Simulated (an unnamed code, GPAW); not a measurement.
**Optical response of a layer of YF (model structure)**

Aim: how much light one layer of YF (model structure) absorbs, and at which energies. The structure is a model built here, which may or may not match a known phase. The cell is first relaxed with the unnamed code.

Program: GPAW 26.7.0. Level of theory: DFT, RPBE, plane-wave PAW (GPAW data sets), scalar-relativistic, RPA, optical limit. Results are calculated unless marked as measured.

This is a report of a sequence of runs, with most program output left out.

## 1. The starting structure

The cell holds 4 atoms: 2 Y and 2 F. Its edges and angles: a = 3.232 Å, b = 3.232 Å, c = 34.392 Å, α = 90.0°, β = 90.0°, γ = 60.0°. All Cl replaced by F in a single layer of YCl. Vacuum lies along c. The height across the vacuum is the one that the program set for its solve, not the one typed.

## 2. Relaxation

Spectra hang on bond lengths, so the cell is first brought to its minimum.

This step: DFT, RPBE, plane-wave PAW, default files, scalar-relativistic, relaxation (unnamed code).

Input file input.yaml:

```yaml
crystal:
  lattice:
    - [3.23186113, -2.9e-09, 0.0]
    - [1.6159305675, 2.7988738386, 0.0]
    - [0.0, 0.0, 22.149085]
  atoms:
    - { symbol: "Y", position: [0.6666666667, 0.6666666667, 0.44630757] }
    - { symbol: "Y", position: [0.3333333333, 0.3333333333, 0.55369243] }
    - { symbol: F, position: [0.0, 0.0, 0.38044167] }
    - { symbol: F, position: [0.0, 0.0, 0.61955833] }
  periodic: [true, true, false]
kpoints:
  mp_grid: { grid: [8, 8, 1] }
scf:
  occupations: { method: fermi_dirac, width: 0.05 }
hamiltonian:
  xc: rpbe
output:
  forces: true
  stress: true
relax:
  f_tol: 0.02
  max_steps: 50
  cell: {}
```

Run with:

```bash
$ dft run input.yaml --threads 1 --pin off --max-ram 4096MiB --backend cpu --events-out ev --progress --plain --runs-dir out
```

Wall time 58 s (1 thread of Arm Neoverse V2, shared host); peak memory 0.51 GiB.

With the open boundary the program solves in a cell lengthened to 34.4 Å along the normal; volumes below are of that cell.

Relaxation path:

```csv
step,energy less that of the first step (eV),largest force component (eV/Å),volume (Å³)
1,0.0000,3.5881,311.10
2,-0.9106,0.9443,320.95
3,-1.1222,0.8587,328.80
4,-1.5903,0.5122,360.16
5,-1.6012,0.5753,394.41
6,-1.6661,0.0532,379.31
7,-1.6661,0.0120,380.05
8*,-1.7961,0.0174,380.05
9,-1.8213,0.0398,390.52
10,-1.8221,0.0461,401.28
11,-1.8243,0.0023,398.96
12*,-1.8336,0.0027,398.96
13,-1.8334,0.0006,399.47
14*,-1.8336,0.0006,399.47
```

Relaxation steps marked * repeat the geometry before them on a plane-wave basis chosen anew for their cell, so energy and pressure can jump there.

Forces are held to the 12 operations that the run works with; a distortion that breaks them can't arise in this run.

```csv
cell as run,before,after,change
a (Å),3.232,3.662,+13.3 %
b (Å),3.232,3.662,+13.3 %
```

The atoms that moved most (Å, along periodic axes as changes of fractional coordinates times the final cell, across vacuum about the mean position):

```csv
atom,dx,dy,dz,length
Y2,0.000,0.000,0.243,0.243
Y1,0.000,0.000,-0.243,0.243
F4,0.000,0.000,-0.059,0.059
F3,0.000,0.000,0.059,0.059
```

Final coordinates:

```cif
data_structure
_symmetry_space_group_name_H-M 'P 1'
_symmetry_Int_Tables_number 1
_cell_length_a 3.6622
_cell_length_b 3.6622
_cell_length_c 34.3924
_cell_angle_alpha 90.000
_cell_angle_beta 90.000
_cell_angle_gamma 60.000
_cell_volume 399.47
loop_
_atom_site_label
_atom_site_type_symbol
_atom_site_fract_x
_atom_site_fract_y
_atom_site_fract_z
_atom_site_occupancy
Y1 Y 0.66667 0.66667 0.28035 1
Y2 Y 0.33333 0.33333 0.36366 1
F3 F 0.00000 0.00000 0.24673 1
F4 F 0.00000 0.00000 0.39728 1
```

The relaxation ends with a largest force component of 6.1e-4 eV/Å.

## 3. Ground state

First the ground state: is it a metal or has it a gap?

This step: DFT, RPBE, plane-wave PAW (GPAW data sets), scalar-relativistic, ground state (GPAW 26.7.0).

The cell differs from the one that the last finished run ended in (c 34.392 → 22.149 Å).

Input file gs.py:

```python
from ase import Atoms
from ase.dft.bandgap import bandgap
from gpaw import GPAW, PW, FermiDirac

atoms = Atoms(['Y', 'Y', 'F', 'F'],
              cell=[[3.662243048559, -0.000000003267, 0.000000000000],
                    [1.831121527109, 3.171595513252, 0.000000000000],
                    [0.000000000000, 0.000000000000, 22.149085000000]],
              scaled_positions=[[0.666666666667, 0.666666666667, 0.435323503500],
                                [0.333333333333, 0.333333333333, 0.564676496500],
                                [1.000000000000, 0.000000000000, 0.383116104700],
                                [0.000000000000, 1.000000000000, 0.616883895300]],
              pbc=[True, True, False])
atoms.calc = GPAW(mode=PW(450), xc='RPBE', kpts={'size': (7, 7, 1), 'gamma': True},
                  occupations=FermiDirac(0.05), maxiter=150, txt='gs.txt')
print('energy (eV)', atoms.get_potential_energy())
print('Fermi level (eV)', atoms.calc.get_fermi_level())
print('valence electrons', atoms.calc.get_number_of_electrons())
print('gap (eV)', bandgap(atoms.calc, output=None)[0])
print('direct gap (eV)', bandgap(atoms.calc, direct=True, output=None)[0])
atoms.calc.write('gs.gpw')
```

Run with:

```bash
$ OMP_NUM_THREADS=1 python gs.py
```

Read-outs, printed or worked out from the files:

* energy: -20.98 eV
* Fermi energy: 0.08289 eV
* electrons: 36

There are states at the Fermi level within the smearing, so the occupations stay smeared and the carriers get a Drude term.

## 4. Bands for the response

At the fixed density, many empty bands are solved on the mesh of the response, since the spectrum sums over them.

This step: DFT, RPBE, plane-wave PAW (GPAW data sets), scalar-relativistic, bands at fixed density (GPAW 26.7.0).

Input file nscf.py:

```python
from ase.dft.bandgap import bandgap
from gpaw import GPAW, FermiDirac

calc = GPAW('gs.gpw').fixed_density(kpts={'size': (24, 24, 1), 'gamma': True}, nbands=69, convergence={'bands': 63},
                                    occupations=FermiDirac(0.05), txt='nscf.txt')
print('gap (eV)', bandgap(calc, output=None)[0])
print('direct gap (eV)', bandgap(calc, direct=True, output=None)[0])
print('top band over the Fermi level (eV)', min(calc.get_eigenvalues(kpt=k)[62] for k in range(len(calc.get_ibz_k_points()))) - calc.get_fermi_level())
calc.write('full.gpw', mode='all')
```

Run with:

```bash
$ OMP_NUM_THREADS=1 python nscf.py
```

## 5. Dielectric function, RPA

Transitions between filled and empty bands, summed over the zone, give the optical response, so mesh, band count and broadening shape it.

The induced potential is part of this response.

This step: DFT, RPBE, plane-wave PAW (GPAW data sets), scalar-relativistic, RPA, optical limit (GPAW 26.7.0).

Input file df.py:

```python
from gpaw.response.df import DielectricFunction

df = DielectricFunction('full.gpw', frequencies={'type': 'nonlinear', 'domega0': 0.03, 'omega2': 8},
                        ecut=50,
                        eta=0.1,
                        nbands=63,
                        truncation='2D',
                        rate=0.03,
                        txt='df.txt')
for direction in ['x', 'z']:
    df.get_polarizability(xc='RPA', direction=direction, filename=f'df_{direction}.csv')
```

Run with:

```bash
$ OMP_NUM_THREADS=1 python df.py
```

Numbers from this step:

- strongest absorbance peak: 7.623 eV
- peak absorbance: 7.790 %

The absorbance of the free sheet, E ∥ x has structure finer than the step of the table below, so its rows give means over 0.5 eV, whole bins alone (the curve runs from 0.305 to 16.0 eV). Peaks (eV: height): 2.39: 5.88, 3.43: 5.51, 7.61: 7.78, 8.58: 7.19, 10.38: 7.62, 14.49: 2.95.

The absorbance of the free sheet, E ∥ x by photon energy; means over each step:

```csv
photon energy (eV),"absorbance of the free sheet, E ∥ x (%)"
1.0,0.486
1.5,1.44
2.0,3.12
2.5,5.02
3.0,4.49
3.5,5.36
4.0,4.96
4.5,4.80
5.0,3.88
5.5,4.25
6.0,4.55
6.5,6.68
7.0,7.09
7.5,7.32
8.0,6.29
8.5,6.37
9.0,5.01
9.5,5.07
10.0,6.36
10.5,7.21
11.0,5.21
11.5,4.94
12.0,4.29
12.5,2.77
13.0,2.14
13.5,2.19
14.0,2.76
14.5,2.88
15.0,2.72
15.5,2.26
```

The Im polarisability per area has structure finer than the step of the table below, so its rows give means over 0.5 eV, whole bins alone (the curve runs from 0.305 to 16.0 eV). Peaks (eV: height): E ∥ x 2.36: 4.14, 3.18: 2.77, 6.44: 1.85; E ∥ z 5.71: 0.241, 13.86: 1.34.

Table of Im polarisability per area by photon energy; means over each step:

```csv
photon energy (eV),E ∥ x (Å),E ∥ z (Å)
1.0,0.789,0.00330
1.5,1.48,0.00913
2.0,2.51,0.0443
2.5,3.36,0.0768
3.0,2.46,0.0457
3.5,2.55,0.0490
4.0,2.05,0.0794
4.5,1.76,0.0769
5.0,1.27,0.0844
5.5,1.27,0.172
6.0,1.25,0.143
6.5,1.73,0.152
7.0,1.71,0.171
7.5,1.66,0.0873
8.0,1.32,0.0886
8.5,1.26,0.149
9.0,0.922,0.196
9.5,0.883,0.207
10.0,1.07,0.186
10.5,1.17,0.250
11.0,0.788,0.332
11.5,0.710,0.487
12.0,0.589,0.463
12.5,0.359,0.432
13.0,0.265,0.457
13.5,0.261,0.683
14.0,0.318,1.08
14.5,0.321,0.790
15.0,0.293,0.621
15.5,0.235,0.543
```

The Re polarisability per area by photon energy:

```csv
photon energy (eV),E ∥ x (Å),E ∥ z (Å)
0.5,-12.3,0.432
1.0,-0.567,0.439
1.5,2.55,0.454
2.0,2.59,0.489
2.5,0.547,0.399
3.0,1.12,0.427
3.5,0.351,0.451
4.0,0.0476,0.463
4.5,0.0382,0.434
5.0,0.191,0.505
5.5,0.185,0.498
6.0,0.685,0.383
6.5,0.413,0.453
7.0,0.0825,0.369
7.5,-0.0424,0.398
8.0,-0.480,0.470
8.5,-0.224,0.514
9.0,-0.404,0.511
9.5,-0.188,0.469
10.0,-0.0691,0.515
10.5,-0.525,0.591
11.0,-0.674,0.608
11.5,-0.547,0.558
12.0,-0.667,0.445
12.5,-0.575,0.439
13.0,-0.418,0.544
13.5,-0.291,0.703
14.0,-0.249,-0.00735
14.5,-0.250,0.0185
15.0,-0.271,-0.152
15.5,-0.241,-0.0423
16.0,-0.193,-0.264
```

## 6. Results

```json
{
  "strongest absorbance peak": "7.62 eV",
  "peak absorbance": "7.79 %"
}
```

At this level (RPBE, RPA) the YF sheet is metallic or nearly so and absorbs 5.0 % of green light at normal incidence. In the base run the highest peak of the absorbance, the carriers’ rise at the lowest energies apart, is 7.8 % of normally incident light, at 7.62 eV (E ∥ x, up to 16 eV). The carriers' damping of 0.03 eV is typed, not computed; it shapes the response at the lowest energies. The sum runs over mesh points, so small or evenly spaced maxima can still be ripples of the mesh. The curves end at 16 eV, about where the summed bands run out. GPAW gives the polarisability directly, with the Coulomb interaction cut off across the sheet. In this version of GPAW the matrix elements of the optical limit are incomplete, which can lower ε − 1 by up to a tenth where first-row anions or d states rule, and shift it by more in d metals. GPAW's carrier term has the form −ωp²/(ω + i·rate)², which damps like twice the rate and fails at low energy, so the curves leave the lowest energies out.

[Machine, clock and banner lines and Python warnings are left out of the logs.]

[Logs are printed without paths, hosts, clocks, repeated set-up lines and the standing remarks that a program may print on its own settings, such as how far it seeks lower states.]

[Hosts, paths, dates, database ids (printed as entryN), source tags and the programs' standing remarks are cut or masked in the printed files.]
